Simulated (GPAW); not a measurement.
# MnAgCl3 (model structure): what the settings do to the optical spectrum, part 2 of 2

Settings are changed, step by step, from a base run on MnAgCl3 (model structure). The cell was made here by substitution or stacking, whether or not such a phase is known. It was built so: All F replaced by Cl and Zn replaced by Mn in the Pm-3m structure of ZnAgF3. The cell given below was relaxed beforehand with the unnamed code.

GPAW 26.7.0; DFT, PBE, plane-wave PAW (GPAW data sets), scalar-relativistic, RPA, optical limit.

So far. Step 2 (Ground state): There are states at the Fermi level within the smearing, so the occupations stay smeared and the carriers get a Drude term.

### 7. Coarser mesh, 4×4×4

The spectrum is a sum over the zone, so the mesh is the first thing to converge.

This step: DFT, PBE, plane-wave PAW (GPAW data sets), scalar-relativistic, bands at fixed density (GPAW 26.7.0).

Contents of nscf.py:

```python
from ase.dft.bandgap import bandgap
from gpaw import GPAW, FermiDirac

calc = GPAW('gs.gpw').fixed_density(kpts={'size': (4, 4, 4), 'gamma': True}, nbands=52, convergence={'bands': 46},
                                    occupations=FermiDirac(0.05), txt='nscf.txt')
print('gap (eV)', bandgap(calc, output=None)[0])
print('direct gap (eV)', bandgap(calc, direct=True, output=None)[0])
calc.write('full.gpw', mode='all')
```

Command:

```
$ OMP_NUM_THREADS=1 python nscf.py
```

The log of the run:

```text
Diagonalizing LCAO Hamiltonian
Converting LCAO to pw mode
convergence criteria:
- Maximum integral of absolute [eigenst]ate change: 4e-08 eV^2 / valence electron
maximum number of iterations: 150

SCF iterations
|iter     |      energy | eigst |  dens |  magmom |
|iter:   1||             | +2.39 |       |  +4.9685|
|iter:   2||             | +1.44 |       |  +4.9685|
|iter:   3||             | +0.69 |       |  +4.9685|
[...]
|iter:  13||             | -6.19 |       |  +4.9685|
|iter:  14||             | -6.86 |       |  +4.9685|
|iter:  15||             | -7.41c|       |  +4.9685|
SCF steps: 15
  __  _  _
 | _ |_)|_||  |
 |__||  | ||/\| - 26.7.0

Versions:
  Python: 3.12.14
  ASE:    3.29.0
  Numpy:  2.5.5
  Scipy:  1.18.1
  Libxc:  7.0.0

Input parameters:
  mode=PW(ecut=400.0),
  convergence={'bands': 46},
  gpts=array([24, 24, 24]),
  kpts=MonkhorstPack(size=(4, 4, 4), gamma=True),
  maxiter=150,
  nbands=52,
  occupations=Occupations(name='fermi-dirac', width=0.05, fixmagmom=False),
  parallel={},
  xc=XC(name='PBE')

--- standard output ---
gap (eV) 0.0
direct gap (eV) 0.0
```

### 8. Dielectric function on the coarser mesh, 4×4×4

This step: DFT, PBE, plane-wave PAW (GPAW data sets), scalar-relativistic, RPA, optical limit (GPAW 26.7.0).

Contents of df.py:

```python
from gpaw.response.df import DielectricFunction

df = DielectricFunction('full.gpw', frequencies={'type': 'nonlinear', 'domega0': 0.03, 'omega2': 8},
                        ecut=30,
                        eta=0.1,
                        nbands=46,
                        rate=0.05,
                        txt='df.txt')
for direction in ['x']:
    df.get_dielectric_function(xc='RPA', direction=direction, filename=f'df_{direction}.csv')
```

Command:

```
$ OMP_NUM_THREADS=1 python df.py
```

The log of the run:

```text
Using integrator: PointIntegrator
NonLinearFrequencyDescriptor(from 0.000 to 96.040 eV, 537 points)
Nonperiodic BCs:  [False False False]
Using integrator: PointIntegrator
NonLinearFrequencyDescriptor(from 0.000 to 96.040 eV, 537 points)
Nonperiodic BCs:  [False False False]
Using integrator: PointIntegrator

Calculating chi0 body with:
    Ground state adapter containing:
    Number of spins: 2
    Number of kpoints: 64
    Number of irreducible kpoints: 10
    Number of completely occupied states: 24
    Number of partially occupied states: 30

[...]
Integral kind: spectral function wings

Calculating drude chi0 with:
    Number of frequency points:537
    Plasma frequency decay rate: 0.05 eV

    Ground state adapter containing:
    Number of spins: 2
    Number of kpoints: 64
    Number of irreducible kpoints: 10
    Number of completely occupied states: 24
    Number of partially occupied states: 30

Symmetries of q_c:
    Direct symmetries (Uq -> q): 48
    Indirect symmetries (TUq -> q): 0
In total 48 allowed symmetries.

10 groups of equivalent kpoints. 84.375% reduction.

Integral kind: intraband
Plasma frequency:
[[0.25-0.j 0.  +0.j 0.  +0.j]
 [0.  +0.j 0.25-0.j 0.  +0.j]
 [0.  +0.j 0.  +0.j 0.25-0.j]]
```

The sum runs over mesh points 0.32 Å⁻¹ apart with no interpolation, so peaks are partly noise of the mesh, and the Drude plasma energy, a sum over the Fermi surface, isn't converged.

The Im ε has structure finer than the step of the table below, so its rows give means over 0.25 eV, whole bins alone (the curve runs from 0.305 to 10.9 eV). Peaks (eV: height): base run 4.245: 3.19, 4.700: 3.11, 5.367: 3.50, 6.875: 3.25, 10.519: 2.26; dielectric function on the coarser mesh, 4×4×4 4.245: 3.53, 4.654: 3.43, 5.029: 2.98, 6.441: 2.73, 6.875: 3.34, 7.381: 3.54, 8.578: 2.70.

The runs together. The Im ε by photon energy; means over each step:

| photon energy (eV) | base run | dielectric function on the coarser mesh, 4×4×4 |
| --- | --- | --- |
| 0.50 | 3.65 | 0.0679 |
| 0.75 | 0.996 | 0.0334 |
| 1.00 | 0.530 | 0.0314 |
| 1.25 | 0.292 | 0.0373 |
| 1.50 | 0.182 | 0.0527 |
| 1.75 | 0.184 | 0.112 |
| 2.00 | 0.267 | 0.175 |
| 2.25 | 0.323 | 0.184 |
| 2.50 | 0.503 | 0.453 |
| 2.75 | 0.848 | 0.803 |
| 3.00 | 1.30 | 1.76 |
| 3.25 | 1.94 | 1.93 |
| 3.50 | 1.81 | 1.85 |
| 3.75 | 1.99 | 1.99 |
| 4.00 | 2.66 | 2.36 |
| 4.25 | 3.10 | 3.36 |
| 4.50 | 2.76 | 3.07 |
| 4.75 | 2.92 | 2.93 |
| 5.00 | 2.72 | 2.66 |
| 5.25 | 3.04 | 2.14 |
| 5.50 | 3.03 | 2.35 |
| 5.75 | 2.12 | 2.24 |
| 6.00 | 1.88 | 1.78 |
| 6.25 | 2.22 | 2.25 |
| 6.50 | 2.84 | 2.37 |
| 6.75 | 2.84 | 2.54 |
| 7.00 | 3.14 | 3.11 |
| 7.25 | 3.07 | 3.17 |
| 7.50 | 2.84 | 3.26 |
| 7.75 | 2.67 | 2.99 |
| 8.00 | 2.50 | 2.65 |
| 8.25 | 2.56 | 2.25 |
| 8.50 | 2.71 | 2.60 |
| 8.75 | 2.45 | 2.44 |
| 9.00 | 2.00 | 1.88 |
| 9.25 | 1.81 | 1.84 |
| 9.50 | 1.84 | 1.76 |
| 9.75 | 1.93 | 1.71 |
| 10.00 | 2.01 | 1.91 |
| 10.25 | 2.03 | 2.48 |
| 10.50 | 2.18 | 1.96 |
| 10.75 | 1.90 | 1.77 |

### 9. Results

```yaml
centre_of_weight_of_the_strongest_loss_peak_in_the_window_first_axis: 0.934 eV
```

**Reading.** The carriers' damping of 0.05 eV is typed, not computed; it shapes the response at the lowest energies. The magnetic state comes from one start and need not be the lowest. The curves end at 11 eV, about where the summed bands run out. In this version of GPAW the matrix elements of the optical limit are incomplete, which can lower ε − 1 by up to a tenth where first-row anions or d states rule, and shift it by more in d metals. GPAW's carrier term has the form −ωp²/(ω + i·rate)², which damps like twice the rate and fails at low energy, so the curves leave the lowest energies out. In the base run the sum runs over mesh points 0.16 Å⁻¹ apart with no interpolation, so peaks are partly noise of the mesh, and the Drude plasma energy, a sum over the Fermi surface, isn't converged.

[Machine, clock and banner lines and Python warnings are left out of the logs.]

[Logs are printed without paths, hosts, clocks, repeated set-up lines and the standing remarks that a program may print on its own settings, such as how far it seeks lower states.]

[Hosts, paths, dates, database ids (printed as entryN), source tags and the programs' standing remarks are cut or masked in the printed files.]
